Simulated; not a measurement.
# What other settings do to the phonons of BeNi (Pm-3m)

Wanted: the effect of changed and faulty phonon settings on BeNi (Pm-3m).

Program: an electronic-structure code. Level of theory: DFT PBEsol, scalar-relativistic, plane waves, PAW. Results are calculated unless marked as measured.

**1. Set-up**

Symmetry: Pm-3m, No. 221, cubic system. The conventional cell has a = 2.583 Å, b = 2.583 Å, c = 2.583 Å, α = 90.00°, β = 90.00°, γ = 90.00°. Be has 8 Ni at 2.24 Å nearest. Nearest to Ni lie 8 Be at 2.24 Å. Farther neighbours are not listed.

**2. Modes at Γ**

The cell comes from relaxations at this level that are not shown. The zone centre comes first: it holds the modes that light can see, as far as symmetry allows. No field response is asked, since the mesh shows no gap.

input.yaml

```yaml
crystal:
  lattice:
    - [2.5831122743, 0.0, 0.0]
    - [0.0, 2.5831122743, 0.0]
    - [0.0, 0.0, 2.5831122743]
  atoms:
    - { symbol: Be, position: [0.0, 0.0, 0.0] }
    - { symbol: Ni, position: [0.5, 0.5, 0.5] }
kpoints:
  mp_grid: { grid: [16, 16, 16] }
hamiltonian:
  xc: pbesol
scf:
  occupations: { method: methfessel_paxton, width: 0.15 }
output:
  eigenvalues: true
phonons:
  method: dfpt
```

Started as:

```console
dft run input.yaml --threads 4 --pin off --max-ram 7168MiB --backend cpu --events-out ev --progress --plain --runs-dir out
```

Numbers of over 12 decimals in the logs are rounded to 6 here.

Output:

```text
Engine: dft, aarch64-unknown-linux-gnu
Pseudopotentials: kind: paw
Pseudopotential: Be, paw, valence charge 2, recommended cutoff 420 eV (normal), Be.paw
Pseudopotential: Ni, paw, valence charge 18, recommended cutoff 420 eV (normal), Ni.paw
Functional definition: PBEsol
  exchange = pbesol_x
  correlation = pbesol_c
Crystal: 2 atoms, lattice volume = 17.236 Å³
Basis set: ecut = 420 eV, 341 PW (Γ), exchange–correlation on 36×36×36 points (8 copies of the dense FFT grid, shifted against one another)
Bands: 14, of which v1, the nominal top of the filled ones, is band 10 counted from 1 (9 counted from 0)
Symmetry: 48 space group operations
k-points: 405 of 4096 (irreducible under 8 space group operations, time reversal used)
Non-local potential: Be, projectors of the file, l = 0: 2, l = 1: 2, l = 2: 1
Non-local potential: Ni, projectors of the file, l = 0: 3, l = 1: 2, l = 2: 3, l = 3: 1
PAW form: soft (Blöchl's): semilocal exchange-correlation on the pseudo side does not see the compensation charge
PAW frozen core: Be, regenerated for the run's functional, and the local potential with it (the file was generated under x = pbe(κ = 0.804, μ = 0.219515), c = pbe(β = 0.066725))
PAW frozen core: Ni, regenerated for the run's functional, and the local potential with it (the file was generated under x = pbe(κ = 0.804, μ = 0.219515), c = pbe(β = 0.066725))
PAW one-centre angular grid: Be, 110 points (default); XC on 64 Gauss nodes
PAW one-centre angular grid: Ni, 590 points (default); XC on 64 Gauss nodes
Initial density: superposition of atomic densities (neutral atoms: chi_scale 0, normalization atom), corrected by the library's trained network
Initial wavefunctions: pseudopotential atomic-orbital guess
Functional: x = pbesol(κ = 0.804, μ = 0.123457), c = pbesol(β = 0.046)
SCF iter   1: F=—  HF=-5896.307648 eV  |F-HF|=—  |Δ(HF+E_count)|=         —  Δρ=1.81e-2  dr2=2.97e-2  ethr=1.77e-3  ⟨swp⟩=5.0  Hψ=28722  notcnv=0
preconditioner: auto → none  [metal: Δε(μ)=0.005 eV  Ē_g=10.693 eV  σ=0.150 eV  W_gap=0.03  n_scr=6 (ndim 8)  ℏωp=31.0 eV  f_vac=0.000  D(μ)=0.95/eV (n_scr^D=6)  sad-step TF]
SCF iter   2: F=—  HF=-5896.303352 eV  |F-HF|=—  |Δ(HF+E_count)|=   4.30e-3  S|Δr|=    0.00e0  Δρ=6.56e-3  dr2=3.95e-3  ethr=1.48e-4  ⟨swp⟩=1.4  Hψ=9088  notcnv=0  defer=1
SCF iter   3: F=—  HF=-5896.302814 eV  |F-HF|=—  |Δ(HF+E_count)|=   5.37e-4  S|Δr|=    0.00e0  Δρ=6.42e-4  dr2=2.91e-5  ethr=1.98e-5  ⟨swp⟩=2.0  Hψ=7370  notcnv=0  defer=2
SCF iter   4: F=—  HF=-5896.302799 eV  |F-HF|=—  |Δ(HF+E_count)|=   1.54e-5  S|Δr|=    0.00e0  Δρ=5.59e-5  dr2=1.92e-7  ethr=1.46e-7  ⟨swp⟩=2.4  Hψ=9374  notcnv=0  defer=2
SCF iter   5: F=—  HF=-5896.302796 eV  |F-HF|=—  |Δ(HF+E_count)|=   2.88e-6  S|Δr|=    0.00e0  Δρ=1.15e-5  dr2=1.17e-8  ethr=9.62e-10  ⟨swp⟩=2.4  Hψ=8596  notcnv=0  defer=2
SCF iter   6: F=—  HF=-5896.302796 eV  |F-HF|=—  |Δ(HF+E_count)|=  5.37e-11  S|Δr|=    0.00e0  Δρ=1.01e-6  dr2=8.63e-11  ethr=5.87e-11  ⟨swp⟩=1.4  Hψ=6373  notcnv=0  defer=2
SCF iter   7: F=-5896.302796 eV  HF=-5896.302796 eV  |F-HF|=1.82e-12  |Δ(HF+E_count)|=  6.37e-12  S|Δr|=    0.00e0  Δρ=3.75e-8  dr2=1.54e-13  ethr=1.00e-12  ⟨swp⟩=5.7  Hψ=24330  notcnv=0
SCF 1 converged in 7 iterations: F = -5896.302796 eV  dr2 = 1.54e-13
  greatest PAW one-centre occupation: 1.001 electrons in one spin orbital (limit 2), on the Ni atom at site 1 (counted from 0), in its partial waves of l = 1
DFPT response loops at Γ: preconditioner auto → Kerker (q_TF=auto, 2.797 Å⁻¹) (partly filled bands, converged f_vac=0.000); β = 1.00, the filter's whole step (`scf.mixing.beta` (0.50) is not read by the response loops under this deck's `scf.mixing.preconditioner`; to damp them name `kerker` or `kerker_dos`, under which they read `scf.mixing.beta`, and type it under 1.00, their step now; both keys bind the ground state too); Broyden in place of MSR1
SCF converged after 7 iterations
Stability not checked: this state was not tested for a lower state beside it, because cold or Methfessel-Paxton smearing, or corrected tetrahedra, fill the levels in a way that the test cannot read (fill_not_monotonic; see scf.lower_state_search)
Free energy (F): -5896.302796 eV
Harris-Foulkes:  -5896.302796 eV  (|F-HF|=1.82e-12)
Internal energy: -5896.302547 eV  (E = F + TS)
E sigma→0 (E₀):  -5896.302734 eV
Entropy (-TS):   -0.000249 eV (-0.125 meV/atom)
Fermi energy:    15.281551 eV
Step filling:    the computed levels leave a gap of 0.0000 eV = 0.0 smearing widths at the electron count; against every level under it full and every level over it empty, smearing changes F+E_penalty+E_count by -0.729 meV and its σ→0 estimate by -0.666 meV
--- Per-component energies (eV) ---
  E_band       = -323.131700
  E_kinetic    = 306.764928
  E_local      = -4048.082393  (includes V_loc(G=0)·N_el)
  E_nonlocal   = 639.595717
  E_hartree    = 1717.566181
  E_xc         = -105.694032
  E_vxc        = -132.241065  (∫ρ·V_xc dr)
  E_paw        = -1651.801295  (= ΣΔE_a)
  E_vpaw       = -524.301762  (= ΣTr[D̂ρ^β])
  E_aug_tail   = 0.000541  (compensation charges beyond the density's cutoff)
  E_ewald      = -2754.859015
  E_core_change = 0.206820  (= ΣΔE_core)
  E_smearing   = -0.000249  (= −TS)
  E_closure    = -0.000000  (closes the sum)
  Σ components = -5896.302796   (vs F -5896.302796, Δ=0.00e0)
--- Band table (eV; the first three rows and the last of 405) ---
  k-point 0: bands = [... 6 lower, 11.5691, 13.9402, 13.9402, 13.9402, 22.2449, 22.2449, 22.2449, 29.5874]
  k-point 1: bands = [... 6 lower, 11.5851, 13.8912, 13.8912, 13.9435, 21.7406, 22.3728, 22.3728, 29.6050]
  k-point 2: bands = [... 6 lower, 11.6309, 13.7567, 13.7567, 13.9529, 20.5692, 22.7445, 22.7445, 29.6574]
  k-point 404: bands = [... 6 lower, 10.5208, 14.5711, 14.5711, 20.9467, 20.9467, 20.9467, 21.4455, 21.4455]
--- Phonons (Γ-DFPT): 2 representative perturbations + reference, on 405 of 4096 k-points (Σ response iterations 7) ---
  k mesh reduced under 8 symmetry operations, with k and −k counted as one. Each operation leaves every solved perturbation unchanged. A smaller set is not used because it would not reduce the number of displacements times k-points to solve
  ASR residual: 2.428e-5 → 0.000e0 eV/Å²; symmetrization residual: 7.925e-7 eV/Å²
  ASR residual per site (eV/Å²): 2.09e-5 2.43e-5
  Γ frequencies (cm⁻¹): 0.00 0.00 0.00 499.04 499.04 499.04
  non-analytic LO–TO correction: not included (Born effective charges unavailable; polar crystals: no LO–TO splitting at Γ)
```

Run time: 6.8 s. Hardware: 4 threads of Arm Neoverse V2, shared host; peak memory 0.58 GiB.

In the SCF lines HF is the Harris–Foulkes energy and dr2 the Hartree energy of the density residual, in eV; the loop may stop once dr2 is under the threshold and the program's other checks hold. Hψ counts applications of the Hamiltonian.

This run has no spin polarisation, although Ni can carry a moment.

This step gave:

```
volume per atom                                         : 8.618 Å³
gap on the k-mesh                                       : 0 eV
sum-rule residual before enforcement                    : 2.43e-5 eV/Å²
point group                                             : m-3m
highest optical mode at the zone centre (no LO-TO term) : 499.0 cm⁻¹
lowest optical zone-centre mode                         : 499.0 cm⁻¹
```

Patterns of degenerate modes are one choice out of their space. The modes at Γ (shares of kinetic energy by element, %):

| mode | frequency (cm⁻¹) | symmetry | Be % | Ni % |
| --- | --- | --- | --- | --- |
| 1 | 0.0 | acoustic | 13 | 87 |
| 2 | 0.0 | acoustic | 13 | 87 |
| 3 | 0.0 | acoustic | 13 | 87 |
| 4 | 499.0 | T1u | 87 | 13 |
| 5 | 499.0 | T1u | 87 | 13 |
| 6 | 499.0 | T1u | 87 | 13 |

Displacements in mode 6 (499.0 cm⁻¹), the largest set to 1:
```
Be1  0.00  1.00  0.00
Ni2  0.00 -0.15  0.00
```

Before it was imposed, the acoustic sum rule was missed by 2.4e-5 eV/Å². Small misses are needed for a sound result but don't prove that mesh and cutoff are converged. The lowest optical mode is real, 499 cm⁻¹.

**3. Response at finite wavevector**

Stability and thermal properties need the whole zone. Linear response on a 4×4×4 q mesh gives force constants as far as a supercell of that size would.

input.yaml, as its differences from that of step 2:

```diff
@@ -18 +18,8 @@
   method: dfpt
+  qmesh: [4, 4, 4]
+  temperatures: { t_max: 1000, t_step: 50 }
+  qpath:
+    path:
+      - [[0.0, 0.0, 0.0], [0.0, 0.5, 0.0], [0.5, 0.5, 0.0], [0.0, 0.0, 0.0], [0.5, 0.5, 0.5], [0.0, 0.5, 0.0]]
+      - [[0.5, 0.5, 0.5], [0.5, 0.5, 0.0]]
+    npoints: 10
```

Output:

```text
[...]
Crystal: 2 atoms, lattice volume = 17.236 Å³
Basis set: ecut = 420 eV, 341 PW (Γ), exchange–correlation on 36×36×36 points (8 copies of the dense FFT grid, shifted against one another)
Bands: 14, of which v1, the nominal top of the filled ones, is band 10 counted from 1 (9 counted from 0)
Symmetry: 48 space group operations
k-points: 165 of 4096
[...]
SCF iter   1: F=—  HF=-5896.307658 eV  |F-HF|=—  |Δ(HF+E_count)|=         —  Δρ=1.81e-2  dr2=2.96e-2  ethr=1.77e-3  ⟨swp⟩=5.0  Hψ=11716  notcnv=0
[...]
SCF iter   7: F=-5896.302796 eV  HF=-5896.302796 eV  |F-HF|=0.00e0  |Δ(HF+E_count)|=  1.18e-11  S|Δr|=    0.00e0  Δρ=3.86e-8  dr2=1.70e-13  ethr=1.00e-12  ⟨swp⟩=5.8  Hψ=9950  notcnv=0
SCF 1 converged in 7 iterations: F = -5896.302796 eV  dr2 = 1.70e-13
[...]
iter 1 solved again at ethr=4.51e-8 eV; its pass at ethr=3.10e-3 eV (dr2=9.03e-6 eV) is discarded
SCF iter   1: F=—  HF=-5896.302793 eV  |F-HF|=—  |Δ(HF+E_count)|=         —  Δρ=4.50e-7  dr2=1.73e-11  ethr=4.51e-8  ⟨swp⟩=3.0  Hψ=18412  notcnv=0
eigensolver tolerance schedule: the retry pair's looser diagonalisation over-reported the residual by 522975.69 of it (diagonalisation noise at an unbounded share of the residual, at the tolerance the schedule requests for it); recorded, not acted on — ethr = c·dr2/N_el stays at c = 1.0e-1
[...]
SCF iter   2: F=—  HF=-5896.302796 eV  |F-HF|=—  |Δ(HF+E_count)|=   3.08e-6  S|Δr|=    0.00e0  Δρ=3.92e-7  dr2=1.26e-11  ethr=1.00e-12  ⟨swp⟩=2.8  Hψ=4660  notcnv=0
SCF iter   3: F=-5896.302796 eV  HF=-5896.302796 eV  |F-HF|=5.46e-12  |Δ(HF+E_count)|=  3.64e-12  S|Δr|=    0.00e0  Δρ=1.97e-7  dr2=3.04e-12  ethr=1.00e-12  ⟨swp⟩=3.4  Hψ=6793  notcnv=0
SCF 2 converged in 3 iterations: F = -5896.302796 eV  dr2 = 3.04e-12
phonons: the bands overlap, so this run is a metal and interpolates without the dipole-dipole term. If the crystal is really an insulator or semiconductor, its LO-TO splitting is missing
NSCF: frozen V_eff on 165 k-points
[...]
DFPT response loops at q = (0, 0, 0) (fractional): preconditioner auto → Kerker (q_TF=auto, 2.797 Å⁻¹) (partly filled bands, converged f_vac=0.000); β = 1.00, the filter's whole step (`scf.mixing.beta` (0.50) is not read by the response loops under this deck's `scf.mixing.preconditioner`; to damp them name `kerker` or `kerker_dos`, under which they read `scf.mixing.beta`, and type it under 1.00, their step now; both keys bind the ground state too); Broyden in place of MSR1
[...]
SCF converged after 7 iterations
[...]
Free energy (F): -5896.302796 eV
[...]
Internal energy: -5896.302547 eV  (E = F + TS)
E sigma→0 (E₀):  -5896.302734 eV
Entropy (-TS):   -0.000249 eV (-0.125 meV/atom)
Fermi energy:    15.281551 eV
[...]
--- Band table (eV; the first three rows and the last of 165) ---
  k-point 0: bands = [... 6 lower, 11.5691, 13.9402, 13.9402, 13.9402, 22.2449, 22.2449, 22.2449, 29.5874]
  k-point 1: bands = [... 6 lower, 11.5851, 13.8912, 13.8912, 13.9435, 21.7406, 22.3728, 22.3728, 29.6050]
  k-point 2: bands = [... 6 lower, 11.6309, 13.7567, 13.7567, 13.9529, 20.5692, 22.7445, 22.7445, 29.6574]
  k-point 164: bands = [... 6 lower, 10.5208, 14.5711, 14.5711, 20.9467, 20.9467, 20.9467, 21.4455, 21.4455]
--- Phonons (Γ-DFPT): 2 representative perturbations + reference (Σ response iterations 7) ---
  ASR residual: 2.787e-5 → 0.000e0 eV/Å²; symmetrization residual: 8.905e-7 eV/Å²
  ASR residual per site (eV/Å²): 2.05e-5 2.79e-5
  Γ frequencies (cm⁻¹): 0.00 0.00 0.00 499.04 499.04 499.04
--- Phonons (arbitrary-q DFPT): 10 irreducible q on the 4×4×4 mesh ---
  q = [0.0000, 0.0000, 0.0000] (star 1, of the zone-centre solve; hermiticity 2.49e-7, symmetrization 2.67e-12): -0.00 0.00 0.00 499.04 499.04 499.04
  q = [0.0000, 0.0000, 0.2500] (star 6, 4 solved perturbations in 4032 linear systems a pass and spin channel, the states on 1296 of 4096 k-point pairs; hermiticity 3.85e-8, symmetrization 5.58e-13): 139.08 139.08 196.16 502.03 502.03 502.27
[...]
q = [0.0000, 0.2500, -0.5000] (star 12, 6 solved perturbations on 1296 of 4096 k-point pairs; hermiticity 8.53e-8, symmetrization 1.62e-14): 188.30 203.15 229.67 495.11 503.05 503.29
[...]
sum rule: each row above includes the acoustic sum rule's correction from the zone centre's row sums; it moved no ω² by more than (0.79 cm⁻¹)²
  mesh force constants: q→R imaginary residual 2.35e-18; ASR residual 2.787e-5 → 0.000e0 eV/Å²; symmetrization residual 3.331e-15 eV/Å²
  interpolated dispersion: 62 rows × 6 modes
  density of states and harmonic sums: on the 24×24×24 q-mesh, interpolated from the force constants of a 4×4×4 supercell (no non-analytic term)
  largest difference from the sums on the solved wave vectors: F 1.04e-2 eV, S 1.44e-5 and C_V 4.02e-6 eV/K
  zero-point energy: 0.130541 eV/cell   skipped modes (ω ≤ 0): 3   left out of the sums: 3.62e-5 of the cell's modes: C_V's classical limit lies that fraction below 3 k_B per atom; for a crystal, a wire or a layer, F and S can be off by more, and a phonons.interpolated_qmesh denser along its periods is the remedy for the sampling
```

Wall time 3.3 min (4 threads); peak memory 1.7 GiB; 12 min of CPU time.

This step gave:

- sum-rule residual before enforcement: 2.79e-5 eV/Å²
- lowest frequency on the path: 0 cm⁻¹
- highest frequency on the path or at a solved wavevector: 526.6 cm⁻¹
- mean frequency: 351 cm⁻¹
- Debye temperature (second moment): 711 K
- logarithmic mean frequency: 313.5 cm⁻¹
- lowest mode on the q mesh (acoustic modes at Γ apart): 139.1 cm⁻¹
- zero-point energy per atom: 65.27 meV
- heat capacity at 300 K: 19.39 J/(mol atoms K)
- vibrational entropy at 300 K: 17.89 J/(mol atoms K)
- edges of the widest gap between branches, on path and mesh: 273.7, 480.8 cm⁻¹

Frequencies (cm⁻¹) solved at each irreducible wavevector; negative means imaginary. Frequencies by wavevector, by row:

| q in reciprocal lattice units | star | mode 1 | mode 2 | mode 3 | mode 4 | mode 5 | mode 6 |
| --- | --- | --- | --- | --- | --- | --- | --- |
| 0 0 0 | 1 | 0 | 0 | 0 | 499 | 499 | 499 |
| 0 0 0.25 | 6 | 139.1 | 139.1 | 196.2 | 502 | 502 | 502.3 |
| 0 0 -0.5 | 3 | 197 | 197 | 273.7 | 506.4 | 506.4 | 526.6 |
| 0 0.25 0.25 | 12 | 139.8 | 172.7 | 233.9 | 494.9 | 499.7 | 513.3 |
| 0 0.25 -0.5 | 12 | 188.3 | 203.2 | 229.7 | 495.1 | 503.1 | 503.3 |
| 0 -0.5 -0.5 | 3 | 179.3 | 179.3 | 211 | 480.8 | 499.6 | 499.6 |
| 0.25 0.25 0.25 | 8 | 192.8 | 192.8 | 233.1 | 499.1 | 499.1 | 504 |
| 0.25 0.25 -0.5 | 12 | 203.2 | 224.9 | 230.4 | 494.8 | 503.8 | 504.5 |
| 0.25 -0.5 -0.5 | 6 | 229.2 | 231.3 | 231.3 | 498.4 | 503.4 | 503.4 |
| -0.5 -0.5 -0.5 | 1 | 251.6 | 251.6 | 251.6 | 507.1 | 507.1 | 507.1 |

Symmetry leaves 10 wavevectors to solve. The lowest mode among them, the acoustic zeros apart, lies at q = (0, 0, 0.25) and is real, 139 cm⁻¹.

**4. Test: a supercell key**

The change under test: a supercell key. Against the base run the input also has no q mesh and a cap on SCF iterations.

input.yaml, the sections that differ from step 3:

```yaml
scf:
  occupations: { method: methfessel_paxton, width: 0.15 }
  max_iter: 50
phonons:
  method: dfpt
  supercell: [2, 2, 2]
# crystal, kpoints, hamiltonian, output: as in step 3
```

Output:

```text
Error: invalid value for `phonons.supercell`: set with method: dfpt — a finite-displacement knob: the key is read under method: fd alone, which displaces atoms in that supercell; dfpt displaces nothing. How far the force constants reach is set under fd by supercell's repeats or qmesh's divisions, and under dfpt by the divisions of qmesh, the mesh of wave vectors that it solves, the costly one; without qmesh dfpt forms no density of states and no thermodynamic sums. Remove supercell
```

It took 0.01 s on 4 threads; peak memory 0.25 GiB.

The program refused the input before any cycle.

The program's message: “Error: invalid value for `phonons.supercell`: set with method: dfpt — a finite-displacement knob: the key is read under method: fd alone, which displaces atoms in that supercell; dfpt displaces nothin …”

The fault put into the input: a supercell asked of linear response.

[end of part 1 of 2]

[Logs are printed without paths, hosts, clocks, repeated set-up lines and the standing remarks that a program may print on its own settings, such as how far it seeks lower states.]

[Hosts, paths, dates, database ids (printed as entryN), source tags and the programs' standing remarks are cut or masked in the printed files.]
